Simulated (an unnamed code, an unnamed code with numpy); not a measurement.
Records of electronic-structure calculations.

```xyz
3
Lattice="0.000 3.273 3.273 3.273 0.000 3.273 3.273 3.273 0.000" Properties=species:S:1:pos:R:3 pbc="T T T" subject="Band extrema and thermoelectric coefficients of Na2S" method="DFT PBEsol, scalar-relativistic, plane waves, PAW; PAW set soft_1" program="unnamed code and the unnamed code with numpy post-processing" settings_of_one_run="cutoff 420 eV, 8×8×8 k-mesh, Gaussian occupations, smearing width 0.01 eV, PAW set soft 1" cost="4 runs, 6.2 s in all on 4 threads of Arm Neoverse V1, shared host (the runs of this entry)" notes="The database entry behind the starting cell differs from later determinations by our own check (about 0.15 % long). Semilocal functionals usually give gaps that are too small, and light masses that are too light along with them. Without spin–orbit coupling the valence top is threefold; the coupling would split off one band and change the heavy-hole masses." gap="2.361 eV, direct" valence_band_maximum="Γ" conduction_band_minimum="Γ" electron_masses_m="0.279, 0.279, 0.279" hole_masses_along_100_from_the_top_branch_down_m="2.7, 2.7, 0.407" hole_masses_along_111_from_the_top_branch_down_m="7.42, 7.42, 0.341" seebeck_coefficient_at_300_k_p_type_1e19_cm_minus3_x_y_z="592, 592, 592 µV/K"
Na    1.637    1.637    1.637
Na    4.910    4.910    4.910
S     0.000    0.000    0.000
```

[Launcher and loader lines and one remark on files are left out of these logs.]

[Logs are printed without paths, hosts, clocks, repeated set-up lines and the standing remarks that a program may print on its own settings, such as how far it seeks lower states.]

[Hosts, paths, dates, database ids (printed as entryN), source tags and the programs' standing remarks are cut or masked in the printed files.]
